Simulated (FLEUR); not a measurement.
# CaMn2As2: a ladder in all numerical settings together, part 2 of 2

Two starts of CaMn2As2 are run at each rung of all numerical settings together. Which rung is enough?

FLEUR MaX-R8.1; PBE; all-electron FLAPW, Dirac cores, scalar-relativistic bands.

So far, largest spin moment in the muffin-tin sphere (μB): step 2 (rung 1 (Kmax 2.4 1/bohr, mesh 4×4×2), start ferro ++) 2.76; step 3 (rung 1 (Kmax 2.4 1/bohr, mesh 4×4×2), start antiferro +-) 3.04; step 4 (rung 2 (Kmax 2.95 1/bohr, mesh 6×6×6), start ferro ++) 2.67; step 5 (rung 2 (Kmax 2.95 1/bohr, mesh 6×6×6), start antiferro +-) 3.31; step 6 (rung 3 (Kmax 3.69 1/bohr, mesh 8×8×4), start ferro ++) 2.68.

## 7. Rung 3 (Kmax 3.69 1/bohr, mesh 8×8×4), start antiferro +-

inp.xml

```
<?xml version="1.0" encoding="UTF-8" standalone="no"?>
<fleurInput fleurInputVersion="0.39">
   <comment>
      CaMn2As2
   </comment>
   <calculationSetup>
      <cutoffs Kmax="3.69" Gmax="11.1" GmaxXC="11.1" numbands="0"/>
      <scfLoop itmax="90" minDistance="0.00002" maxIterBroyd="15" imix="Anderson" alpha="0.05" precondParam="0.0" spinf="2.0" sdNocoIR="T"/>
      <coreElectrons ctail="T" frcor="F" kcrel="0" coretail_lmax="0"/>
      <xcFunctional name="pbe" relativisticCorrections="F"/>
      <magnetism jspins="2"/>
      <soc l_soc="F" theta="0.0" phi="0.0" spav="F"/>
      <expertModes spex="0" secvar="F"/>
      <geometryOptimization l_f="F" forcealpha="1.0" forcemix="BFGS" epsdisp="0.00001" epsforce="0.00001"/>
      <ldaU l_linMix="F" mixParam="0.05" spinf="1.0"/>
   </calculationSetup>
   <cell>
      <bzIntegration valenceElectrons="70.0" mode="hist" fermiSmearingEnergy="0.00293995">
         <kPointListSelection listName="default-1"/>
         <xi:include xmlns:xi="http://www.w3.org/2001/XInclude" href="kpts.xml"> </xi:include>
      </bzIntegration>
      <xi:include xmlns:xi="http://www.w3.org/2001/XInclude" href="sym.xml"> </xi:include>
      <bulkLattice scale="1.0">
         <bravaisMatrix>
            <row-1>    7.5595426828929027     0.0000000000566918     0.0000000000000000</row-1>
            <row-2>   -3.7797713414936944     6.5467560043468911     0.0000000000000000</row-2>
            <row-3>    0.0000000000000000     0.0000000000000000    13.2196452450536608</row-3>
         </bravaisMatrix>
      </bulkLattice>
   </cell>
   <atomSpecies>
      <species name="Calcium (Ca)" element="Ca" atomicNumber="20">
         <mtSphere radius="2.8" gridPoints="925" logIncrement="0.013"/>
         <atomicCutoffs lmax="8" lnonsphr="6"/>
         <electronConfig flipSpins="F">
            <coreConfig>(1s1/2) (2s1/2) (2p1/2) (2p3/2)</coreConfig>
            <valenceConfig>(3s1/2) (3p1/2) (3p3/2) (4s1/2)</valenceConfig>
         </electronConfig>
         <energyParameters s="4" p="4" d="3" f="4"/>
         <lo type="SCLO" l="0" n="3" eDeriv="0"/>
         <lo type="SCLO" l="1" n="3" eDeriv="0"/>
      </species>
      <species name="Manganese 3.502" element="Mn" atomicNumber="25">
         <mtSphere radius="2.22" gridPoints="735" logIncrement="0.016"/>
         <atomicCutoffs lmax="8" lnonsphr="6"/>
         <electronConfig flipSpins="F">
            <coreConfig>(1s1/2) (2s1/2) (2p1/2) (2p3/2)</coreConfig>
            <valenceConfig>(3s1/2) (3p1/2) (3p3/2) (4s1/2) (3d3/2) (3d5/2)</valenceConfig>
            <stateOccupation state="(3d3/2)" spinUp="1.251" spinDown="0.749"/>
            <stateOccupation state="(3d5/2)" spinUp="3.0" spinDown="0.0"/>
         </electronConfig>
         <energyParameters s="4" p="4" d="3" f="4"/>
         <lo type="SCLO" l="0" n="3" eDeriv="0"/>
         <lo type="SCLO" l="1" n="3" eDeriv="0"/>
      </species>
      <species name="Manganese -3.502" element="Mn" atomicNumber="25">
         <mtSphere radius="2.22" gridPoints="735" logIncrement="0.016"/>
         <atomicCutoffs lmax="8" lnonsphr="6"/>
         <electronConfig flipSpins="F">
            <coreConfig>(1s1/2) (2s1/2) (2p1/2) (2p3/2)</coreConfig>
            <valenceConfig>(3s1/2) (3p1/2) (3p3/2) (4s1/2) (3d3/2) (3d5/2)</valenceConfig>
            <stateOccupation state="(3d3/2)" spinUp="0.749" spinDown="1.251"/>
            <stateOccupation state="(3d5/2)" spinUp="0.0" spinDown="3.0"/>
         </electronConfig>
         <energyParameters s="4" p="4" d="3" f="4"/>
         <lo type="SCLO" l="0" n="3" eDeriv="0"/>
         <lo type="SCLO" l="1" n="3" eDeriv="0"/>
      </species>
      <species name="Arsenic (As)" element="As" atomicNumber="33">
         <mtSphere radius="2.22" gridPoints="735" logIncrement="0.017"/>
         <atomicCutoffs lmax="8" lnonsphr="6"/>
         <electronConfig flipSpins="F">
            <coreConfig>(1s1/2) (2s1/2) (2p1/2) (2p3/2) (3s1/2) (3p1/2) (3p3/2)</coreConfig>
            <valenceConfig>(4s1/2) (3d3/2) (3d5/2) (4p1/2) (4p3/2)</valenceConfig>
            <stateOccupation state="(4p1/2)" spinUp="0.500000" spinDown="0.500000"/>
            <stateOccupation state="(4p3/2)" spinUp="1.000000" spinDown="1.000000"/>
         </electronConfig>
         <energyParameters s="4" p="4" d="3" f="4"/>
      </species>
   </atomSpecies>
   <atomGroups>
      <atomGroup species="Calcium (Ca)">
         <relPos label="                   1">.0000000000 .0000000000 .0000000000</relPos>
         <force calculate="T" relaxXYZ="TTT"/>
      </atomGroup>
      <atomGroup species="Manganese 3.502">
         <relPos label="                   2">1.000/3.000 -1.000/3.000 -.3841310000</relPos>
         <force calculate="T" relaxXYZ="TTT"/>
      </atomGroup>
      <atomGroup species="Manganese -3.502">
         <relPos label="                   3">-1.000/3.000 1.000/3.000 .3841310000</relPos>
         <force calculate="T" relaxXYZ="TTT"/>
      </atomGroup>
      <atomGroup species="Arsenic (As)">
         <relPos label="                   4">-1.000/3.000 1.000/3.000 -.2709010000</relPos>
         <force calculate="T" relaxXYZ="TTT"/>
      </atomGroup>
      <atomGroup species="Arsenic (As)">
         <relPos label="                   5">1.000/3.000 -1.000/3.000 .2709010000</relPos>
         <force calculate="T" relaxXYZ="TTT"/>
      </atomGroup>
   </atomGroups>
   <output dos="F" band="F" slice="F">
      <bandDOS minEnergy="-.5*Htr" maxEnergy="0.5*Htr" sigma="0.015" storeEVData="T"/>
      <plotting iplot="0" polar="F">
         <plot TwoD="T" vec1="  1.0  0.0  0.0" vec2="  0.0  1.0  0.0" vec3="  0.0  0.0  1.0" zero="  0.0  0.0  0.0" file="plot"/>
      </plotting>
      <moessbauerParams electricFieldGradient="F" isomerShift="F" coreHyperfine="F" valenceHyperfine="F"/>
   </output>
</fleurInput>
```

crystal.txt

```
CaMn2As2
&input film=F cartesian=F /
4.00033771269  0.00000000003  0.00000000000
-2.00016885637  3.46439408289  0.00000000000
0.00000000000  0.00000000000  6.99553500000
1.8897261246
1.0 1.0 1.0

5
20 0.00000000000  0.00000000000  0.00000000000
25 0.33333333333  0.66666666667  0.61586900000 : 3.502
25 0.66666666667  0.33333333333  0.38413100000 : -3.502
33 0.66666666667  0.33333333333  0.72909900000
33 0.33333333333  0.66666666667  0.27090100000

&kpt div1=8 div2=8 div3=4 gamma=T /
```

Run with:

```sh
$ OMP_NUM_THREADS=1 inpgen -f crystal.txt > inpgen.log  # inp.xml is then edited as shown
$ OMP_NUM_THREADS=1 mpirun -n 4 fleur_MPI > fleur.log
```

Elapsed: 1.7 min, on 4 MPI ranks of Intel Xeon 6975P-C (Granite Rapids), shared host; peak memory 0.43 GiB; 6.9 min of CPU time.

Numbers from this step:

* free energy: -204628.9218 eV
* program's band gap on this mesh (in a metal only a level spacing): 0.03274 eV
* magnetization: 0 μB
* final state: antiferromagnetic
* largest moment: 3.361 μB

This start lies -263.8 meV a seeded atom from the first, a change of +19.2 meV since rung 2; its largest moment is 3.36 μB.

## 8. Rung 4 (Kmax 4.25 1/bohr, mesh 10×10×6), start ferro ++

The k list default-1 (kpts.xml, not shown) is a Γ-centred 10×10×6 mesh.

Changes to inp.xml since step 7:

```diff
@@ -6,3 +6,3 @@
    <calculationSetup>
-      <cutoffs Kmax="3.69" Gmax="11.1" GmaxXC="11.1" numbands="0"/>
+      <cutoffs Kmax="4.25" Gmax="12.8" GmaxXC="12.8" numbands="0"/>
       <scfLoop itmax="90" minDistance="0.00002" maxIterBroyd="15" imix="Anderson" alpha="0.05" precondParam="0.0" spinf="2.0" sdNocoIR="T"/>
@@ -33,3 +33,3 @@
          <mtSphere radius="2.8" gridPoints="925" logIncrement="0.013"/>
-         <atomicCutoffs lmax="8" lnonsphr="6"/>
+         <atomicCutoffs lmax="10" lnonsphr="8"/>
          <electronConfig flipSpins="F">
@@ -44,3 +44,3 @@
          <mtSphere radius="2.22" gridPoints="735" logIncrement="0.016"/>
-         <atomicCutoffs lmax="8" lnonsphr="6"/>
+         <atomicCutoffs lmax="10" lnonsphr="8"/>
          <electronConfig flipSpins="F">
@@ -55,18 +55,5 @@
       </species>
-      <species name="Manganese -3.502" element="Mn" atomicNumber="25">
-         <mtSphere radius="2.22" gridPoints="735" logIncrement="0.016"/>
-         <atomicCutoffs lmax="8" lnonsphr="6"/>
-         <electronConfig flipSpins="F">
-            <coreConfig>(1s1/2) (2s1/2) (2p1/2) (2p3/2)</coreConfig>
-            <valenceConfig>(3s1/2) (3p1/2) (3p3/2) (4s1/2) (3d3/2) (3d5/2)</valenceConfig>
-            <stateOccupation state="(3d3/2)" spinUp="0.749" spinDown="1.251"/>
-            <stateOccupation state="(3d5/2)" spinUp="0.0" spinDown="3.0"/>
-         </electronConfig>
-         <energyParameters s="4" p="4" d="3" f="4"/>
-         <lo type="SCLO" l="0" n="3" eDeriv="0"/>
-         <lo type="SCLO" l="1" n="3" eDeriv="0"/>
-      </species>
       <species name="Arsenic (As)" element="As" atomicNumber="33">
          <mtSphere radius="2.22" gridPoints="735" logIncrement="0.017"/>
-         <atomicCutoffs lmax="8" lnonsphr="6"/>
+         <atomicCutoffs lmax="10" lnonsphr="8"/>
          <electronConfig flipSpins="F">
@@ -87,5 +74,2 @@
          <relPos label="                   2">1.000/3.000 -1.000/3.000 -.3841310000</relPos>
-         <force calculate="T" relaxXYZ="TTT"/>
-      </atomGroup>
-      <atomGroup species="Manganese -3.502">
          <relPos label="                   3">-1.000/3.000 1.000/3.000 .3841310000</relPos>
@@ -95,5 +79,2 @@
          <relPos label="                   4">-1.000/3.000 1.000/3.000 -.2709010000</relPos>
-         <force calculate="T" relaxXYZ="TTT"/>
-      </atomGroup>
-      <atomGroup species="Arsenic (As)">
          <relPos label="                   5">1.000/3.000 -1.000/3.000 .2709010000</relPos>
```

Changes to crystal.txt since step 7:

```diff
@@ -11,3 +11,3 @@
 25 0.33333333333  0.66666666667  0.61586900000 : 3.502
-25 0.66666666667  0.33333333333  0.38413100000 : -3.502
+25 0.66666666667  0.33333333333  0.38413100000 : 3.502
 33 0.66666666667  0.33333333333  0.72909900000
@@ -15,2 +15,2 @@
 
-&kpt div1=8 div2=8 div3=4 gamma=T /
+&kpt div1=10 div2=10 div3=6 gamma=T /
```

Elapsed: 5.2 min, on 4 MPI ranks; peak memory 0.51 GiB.

Read from the output:

| Property | Result |
| --- | --- |
| free energy | -204628.7727 eV |
| program's band gap on this mesh (in a metal only a level spacing) | 5.67e-4 eV |
| magnetization | 5.508 μB |
| final state | ferromagnetic, with opposed induced moments |
| largest moment | 2.687 μB |

The largest moment moves by +0.01 μB from rung 3, at 4.8 times its CPU time.

## 9. Rung 4 (Kmax 4.25 1/bohr, mesh 10×10×6), start antiferro +-

Changes to inp.xml since step 8:

```diff
@@ -55,2 +55,15 @@
       </species>
+      <species name="Manganese -3.502" element="Mn" atomicNumber="25">
+         <mtSphere radius="2.22" gridPoints="735" logIncrement="0.016"/>
+         <atomicCutoffs lmax="10" lnonsphr="8"/>
+         <electronConfig flipSpins="F">
+            <coreConfig>(1s1/2) (2s1/2) (2p1/2) (2p3/2)</coreConfig>
+            <valenceConfig>(3s1/2) (3p1/2) (3p3/2) (4s1/2) (3d3/2) (3d5/2)</valenceConfig>
+            <stateOccupation state="(3d3/2)" spinUp="0.749" spinDown="1.251"/>
+            <stateOccupation state="(3d5/2)" spinUp="0.0" spinDown="3.0"/>
+         </electronConfig>
+         <energyParameters s="4" p="4" d="3" f="4"/>
+         <lo type="SCLO" l="0" n="3" eDeriv="0"/>
+         <lo type="SCLO" l="1" n="3" eDeriv="0"/>
+      </species>
       <species name="Arsenic (As)" element="As" atomicNumber="33">
@@ -74,2 +87,5 @@
          <relPos label="                   2">1.000/3.000 -1.000/3.000 -.3841310000</relPos>
+         <force calculate="T" relaxXYZ="TTT"/>
+      </atomGroup>
+      <atomGroup species="Manganese -3.502">
          <relPos label="                   3">-1.000/3.000 1.000/3.000 .3841310000</relPos>
@@ -79,2 +95,5 @@
          <relPos label="                   4">-1.000/3.000 1.000/3.000 -.2709010000</relPos>
+         <force calculate="T" relaxXYZ="TTT"/>
+      </atomGroup>
+      <atomGroup species="Arsenic (As)">
          <relPos label="                   5">1.000/3.000 -1.000/3.000 .2709010000</relPos>
```

Changes to crystal.txt since step 8:

```diff
@@ -11,3 +11,3 @@
 25 0.33333333333  0.66666666667  0.61586900000 : 3.502
-25 0.66666666667  0.33333333333  0.38413100000 : 3.502
+25 0.66666666667  0.33333333333  0.38413100000 : -3.502
 33 0.66666666667  0.33333333333  0.72909900000
```

Wall time 9.3 min (4 MPI ranks); peak memory 0.69 GiB; 37 min of CPU time.

Read from the output:

```yaml
free_energy: -204629.2865 eV
program_s_band_gap_on_this_mesh_in_a_metal_only_a_level_spacing: 1.00e-10 eV
magnetization: 0 μB
final_state: antiferromagnetic
largest_moment: 3.355 μB
```

This start lies -256.9 meV a seeded atom from the first, a change of +6.9 meV since rung 3; its largest moment is 3.36 μB.

## 10. Side by side

Ladder, by row:

```tsv
rung	Kmax (1/bohr)	mesh	lmax, lnonsphr	state from the first start	state from the second start	second less first (meV a seeded atom)	moment, first (μB)	moment, second (μB)	CPU time (s), all starts
1	2.4	4x4x2	6, 4	ferromagnetic	antiferromagnetic	-262.3	2.761	3.039	67.42
2	2.95	6x6x6	6, 6	ferromagnetic	antiferromagnetic	-283	2.673	3.307	197.1
3	3.69	8x8x4	8, 6	ferromagnetic	antiferromagnetic	-263.8	2.677	3.361	668.6
4	4.25	10x10x6	10, 8	ferromagnetic	antiferromagnetic	-256.9	2.687	3.355	3457
```

## 11. What came out

```
range of the moment in the table, second start                                   : 3.04 to 3.36 μB
range of CPU time                                                                : 67 s to 58 min
range of the energy difference                                                   : -283 to -257 meV a seeded atom
first rung from which all stay within 13 meV of the last, moments within 0.06 μB : 3
```

**Reading.** From rung 3 on the result stays within 6.9 meV of the last rung, inside the margin of 13 meV (5 % of the last value, 2 meV at least; moments within 0.06 μB), at 19 % of the last rung's cost. The second start ends lower on every rung, so the sign of the difference is steady; whether functional and cell give the true order is another matter. Differences are of free energies, so a wide smearing enters them.

[Logs and program files are shortened in this print: banners, set-up blocks, solver, clock and traceback lines can be left out without a mark of their own.]

[Logs are printed without paths, hosts, clocks, repeated set-up lines and the standing remarks that a program may print on its own settings, such as how far it seeks lower states.]

[Hosts, paths, dates, database ids (printed as entryN), source tags and the programs' standing remarks are cut or masked in the printed files.]

[Where a cell is said to come from a database of computed structures, the database is the Materials Project.]
